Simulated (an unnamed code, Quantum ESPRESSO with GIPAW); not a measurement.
# MgO2: working out the 17O quadrupolar coupling

A plane-wave PAW calculation (PBE, the unnamed code) gives this electric field gradient, in 10²¹ V/m² and Cartesian axes, at one O site of MgO2 (atom 2; bound to OMg3; site symmetry 3m):

```
    -14.5515        0.0000        0.0000
      0.0000      -14.5515        0.0000
      0.0000        0.0000       29.1030
```

17O has spin 5/2, Q = -0.02558 barn and |γ|/2π = 5.7742 MHz/T. The cell is the R-3m form of a database entry, atoms and cell relaxed, static and at 0 K. 

**Task.** Find C_Q, η_Q and ν_Q, and the shift and width of the central transition under fast MAS at 16.4 T and 20 T.

1. The tensor is symmetric and traceless. Its eigenvalues, ordered by size, are V_xx = -14.5515, V_yy = -14.5515 and V_zz = 29.1030.

2. η_Q = (V_xx − V_yy)/V_zz = 0.000.

3. C_Q = eQV_zz/h. One unit of 10²¹ V/m² with one barn gives 24.18 MHz, so C_Q = 24.18 × −0.02558 × 29.1030 = -18.001 MHz. A spectrum shows its size, not its sign.

4. ν_Q = 3C_Q/[2I(2I−1)] = 2.700 MHz in size, and P_Q = |C_Q|√(1 + η²/3) = 18.001 MHz.

5. The resonances lie at ν0 = 94.70 and 115.48 MHz, so ν_Q/ν0 is 0.029 at most and second order holds. The centre of gravity moves by δ_Q = −(3/40)(P_Q/ν0)² F × 10⁶ ppm, with F = [I(I+1) − 3/4]/[I²(2I−1)²] = 0.08: -217 ppm at 16.4 T and -146 ppm at 20 T.

6. Summing the second-order term over orientations gives a full width of 464 ppm (44 kHz) and 312 ppm (36 kHz). In ppm both fall as 1/B²: (16.4/20)² = 0.672. The spinning rate must pass the static width for this shape to show cleanly.

Measured cost: 1.4 s on 2 threads of Arm Neoverse N1, shared host (unnamed code, SCF and fields at the nuclei, PBE, MgO2, 3 atoms, k-mesh 6×6×6, cutoff 420 eV).

[Banner, clock, file and message-heading lines were taken out of the pw.x and gipaw.x logs.]

[Logs are printed without paths, hosts, clocks, repeated set-up lines and the standing remarks that a program may print on its own settings, such as how far it seeks lower states.]

[Hosts, paths, dates, database ids (printed as entryN), source tags and the programs' standing remarks are cut or masked in the printed files.]

[This study's Quantum ESPRESSO runs used a patched development version (8.0dev).]
